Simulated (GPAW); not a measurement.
**TiO2 (Rutile): accuracy against cost in an optics calculation**

Aim: the local-field cutoff that the static response and the spectrum of TiO2 (Rutile) need.

Method: DFT, PBE, plane-wave PAW (GPAW data sets), scalar-relativistic, RPA, optical limit, in GPAW 26.7.0.

## 1. The structure

Symmetry: P4_2/mnm, No. 136, tetragonal system. Conventional cell: a = 4.592 Å, b = 4.592 Å, c = 2.957 Å, α = 90.00°, β = 90.00°, γ = 90.00°. Nearest to Ti lie 6 O at 1.95 to 1.98 Å. O has 3 Ti at 1.95 to 1.98 Å nearest. Farther neighbours and most contacts between anions are not listed.

As a file:

```xyz
6
Lattice="4.5922 0.0000 0.0000 0.0000 4.5922 0.0000 0.0000 0.0000 2.9574" Properties=species:S:1:pos:R:3 pbc="T T T"
Ti    2.2961    2.2961    1.4787
Ti    0.0000    0.0000    0.0000
O     3.6965    0.8957    1.4787
O     3.1918    3.1918    0.0000
O     0.8957    3.6965    1.4787
O     1.4004    1.4004    0.0000
```

## 2. Spectrum

Transitions between filled and empty bands, summed over the zone, give the optical response, so mesh, band count and broadening shape it.

The size of the dielectric matrix is changed.

df.py

```python
from gpaw.response.df import DielectricFunction

df = DielectricFunction('full.gpw', frequencies={'type': 'nonlinear', 'domega0': 0.03, 'omega2': 8},
                        ecut=15,
                        eta=0.12,
                        nbands=59,
                        txt='df.txt')
for direction in ['x']:
    df.get_dielectric_function(xc='RPA', direction=direction, filename=f'df_{direction}.csv')
```

Run with:

```sh
> OMP_NUM_THREADS=1 python df.py
```

Numbers of over 12 decimals in the logs are rounded to 6 here.

The program printed:

```text
Using integrator: PointIntegrator
NonLinearFrequencyDescriptor(from 0.000 to 90.926 eV, 532 points)
Nonperiodic BCs:  [False False False]
Using integrator: PointIntegrator
NonLinearFrequencyDescriptor(from 0.000 to 90.926 eV, 532 points)
Nonperiodic BCs:  [False False False]

Calculating chi0 body with:
    Ground state adapter containing:
    Number of spins: 1
    Number of kpoints: 539
    Number of irreducible kpoints: 96
    Number of completely occupied states: 24
    Number of partially occupied states: 24

    Linear response parametrization:
    q_c: [0.0, 0.0, 0.0]
[...]
Calculating chi0 optical extensions with:
    Ground state adapter containing:
    Number of spins: 1
    Number of kpoints: 539
    Number of irreducible kpoints: 96
    Number of completely occupied states: 24
    Number of partially occupied states: 24

    Linear response parametrization:
    Number of frequency points: 532
    Planewave cutoff: 15.0
    Number of bands: 59
    Number of planewaves: 9
    Broadening (eta): 0.12
Integrating chi0 head and wings.

Symmetries of q_c:
    Direct symmetries (Uq -> q): 8
    Indirect symmetries (TUq -> q): 0
In total 8 allowed symmetries.

96 groups of equivalent kpoints. 82.189239% reduction.

Integral kind: spectral function wings
```

Wall time 25 s (1 thread of Arm Neoverse V2, shared host); peak memory 0.25 GiB.

Values under the direct gap are tails of Lorentzian lines. The Im ε, E ∥ x by photon energy; read off at these points:

| photon energy (eV) | Im ε, E ∥ x |
| --- | --- |
| 0.00 | 0 |
| 0.50 | 0.0348 |
| 1.00 | 0.0792 |
| 1.50 | 0.153 |
| 2.00 | 0.339 |
| 2.50 | 1.28 |
| 3.00 | 7.67 |
| 3.43 | 7.96 |
| 3.50 | 7.84 |
| 4.00 | 7.07 |
| 4.50 | 7.99 |
| 5.00 | 5.24 |
| 5.50 | 3.71 |
| 6.00 | 3.27 |
| 6.50 | 3.68 |
| 7.00 | 5.09 |
| 7.50 | 6.21 |
| 8.00 | 4.98 |
| 8.50 | 3.61 |
| 9.00 | 1.94 |
| 9.50 | 1.82 |
| 10.00 | 1.72 |
| 10.50 | 1.34 |
| 11.00 | 1.27 |
| 11.50 | 1.14 |
| 12.00 | 1.02 |
| 12.50 | 1.04 |
| 13.00 | 1.56 |
| 13.25 | 1.88 |
| 13.50 | 1.31 |

## 3. Local-field cutoff

This series holds local fields. The dielectric matrix grows with this cutoff, and its cost grows faster.

df.py: that of step 2 with these lines changed.

```diff
@@ -3,3 +3,3 @@
 df = DielectricFunction('full.gpw', frequencies={'type': 'nonlinear', 'domega0': 0.03, 'omega2': 8},
-                        ecut=15,
+                        ecut=25,
                         eta=0.12,
```

The other runs of the series differ from it in this setting alone.

| local-field cutoff | electronic dielectric constant ε∞ along x | against the last (%) | main peak (eV) | curve against the last (%) | time | memory (GiB) |
| --- | --- | --- | --- | --- | --- | --- |
| 15 eV | 6.639 | +4.07 | 4.48 | 5.6 | 25 s | 0.25 |
| 25 eV | 6.631 | +3.95 | 4.48 | 5.6 | 26 s | 0.26 |
| 35 eV | 6.59 | +3.31 | 4.48 | 5.1 | 26 s | 0.27 |
| 90 eV | 6.469 | +1.41 | 4.48 | 3.3 | 32 s | 0.64 |
| 110 eV | 6.398 | +0.31 | 4.48 | 0.9 | 38 s | 0.99 |
| 140 eV | 6.379 | +0.00 | 4.48 | 0.0 | 51 s | 1.6 |

The curve's departure is the area between Im ε of a run and of the last, over the area under the last, as far as both reach. Times are for 1 thread of Arm Neoverse V2, shared host.

The runs together. Table of Im ε by photon energy; read off at these points:

| photon energy (eV) | 15 eV | 90 eV | 140 eV |
| --- | --- | --- | --- |
| 0.000 | 0 | 0 | 0 |
| 0.250 | 0.0169 | 0.0162 | 0.0160 |
| 0.500 | 0.0348 | 0.0334 | 0.0330 |
| 0.750 | 0.0550 | 0.0527 | 0.0522 |
| 1.000 | 0.0792 | 0.0758 | 0.0750 |
| 1.250 | 0.110 | 0.105 | 0.104 |
| 1.500 | 0.153 | 0.146 | 0.144 |
| 1.750 | 0.217 | 0.207 | 0.205 |
| 2.000 | 0.339 | 0.322 | 0.319 |
| 2.250 | 0.585 | 0.552 | 0.549 |
| 2.500 | 1.28 | 1.20 | 1.19 |
| 2.750 | 3.47 | 3.23 | 3.22 |
| 3.000 | 7.67 | 7.22 | 7.22 |
| 3.250 | 7.20 | 6.78 | 6.76 |
| 3.426 | 7.97 | 7.62 | 7.60 |
| 3.500 | 7.84 | 7.54 | 7.52 |
| 3.750 | 7.86 | 7.62 | 7.55 |
| 4.000 | 7.07 | 6.93 | 6.83 |
| 4.250 | 6.91 | 6.73 | 6.61 |
| 4.500 | 7.99 | 7.84 | 7.66 |
| 4.750 | 6.34 | 6.36 | 6.23 |
| 5.000 | 5.24 | 5.27 | 5.15 |
| 5.250 | 4.18 | 4.22 | 4.12 |
| 5.500 | 3.71 | 3.71 | 3.58 |
| 5.750 | 3.22 | 3.22 | 3.10 |
| 6.000 | 3.27 | 3.27 | 3.11 |
| 6.250 | 3.40 | 3.36 | 3.17 |
| 6.500 | 3.68 | 3.63 | 3.37 |
| 6.750 | 4.46 | 4.36 | 3.99 |
| 7.000 | 5.09 | 4.91 | 4.47 |
| 7.250 | 5.11 | 4.90 | 4.39 |
| 7.500 | 6.21 | 6.03 | 5.42 |
| 7.554 | 6.33 | 6.18 | 5.63 |
| 7.612 | 6.28 | 6.18 | 5.74 |
| 7.750 | 5.53 | 5.46 | 5.29 |
| 8.000 | 4.98 | 4.90 | 4.81 |
| 8.250 | 4.47 | 4.43 | 4.53 |
| 8.500 | 3.61 | 3.60 | 3.78 |
| 8.750 | 2.75 | 2.77 | 2.96 |
| 9.000 | 1.94 | 1.93 | 2.02 |
| 9.250 | 1.89 | 1.90 | 1.97 |
| 9.500 | 1.82 | 1.82 | 1.88 |
| 9.750 | 1.71 | 1.75 | 1.80 |
| 10.000 | 1.72 | 1.78 | 1.86 |
| 10.250 | 1.47 | 1.49 | 1.55 |
| 10.500 | 1.34 | 1.35 | 1.41 |
| 10.750 | 1.16 | 1.16 | 1.19 |
| 11.000 | 1.27 | 1.26 | 1.27 |
| 11.250 | 1.09 | 1.10 | 1.11 |
| 11.500 | 1.14 | 1.13 | 1.13 |
| 11.750 | 1.15 | 1.23 | 1.22 |
| 12.000 | 1.02 | 1.04 | 1.03 |
| 12.250 | 1.16 | 1.14 | 1.12 |
| 12.500 | 1.04 | 0.998 | 0.978 |
| 12.750 | 1.35 | 1.29 | 1.26 |
| 13.000 | 1.56 | 1.52 | 1.50 |
| 13.250 | 1.88 | 1.89 | 1.87 |
| 13.500 | 1.31 | 1.43 | 1.46 |
| 13.750 | 1.10 | 1.12 | 1.14 |

From 110 eV on, the result stays within 1 % of the last run, at 75 % of its time. The whole curve is within 5 % from 90 eV on.

## 4. Summary of results

- local-field cutoff: 110 eV (6.398, 38 s)

**Reading.** Settings that hold the static response within 1 %: local-field cutoff: 110 eV. The cheapest run is off by 4.1 %. For the whole curve within 5 %: local-field cutoff: 90 eV. The other settings weren't varied here. Convergence concerns the numerics only. Excitons and phonon-assisted transitions are missing; PBE gaps are as a rule too small, which pulls the onset down and ε∞ up. The sum runs over mesh points, so small or evenly spaced maxima can still be ripples of the mesh. The local-field cutoff is low, so local fields may not be converged. In this version of GPAW the matrix elements of the optical limit are incomplete, which can lower ε − 1 by up to a tenth where first-row anions or d states rule, and shift it by more in d metals.

[Machine, clock and banner lines and Python warnings are left out of the logs.]

[Logs are printed without paths, hosts, clocks, repeated set-up lines and the standing remarks that a program may print on its own settings, such as how far it seeks lower states.]

[Hosts, paths, dates, database ids (printed as entryN), source tags and the programs' standing remarks are cut or masked in the printed files.]
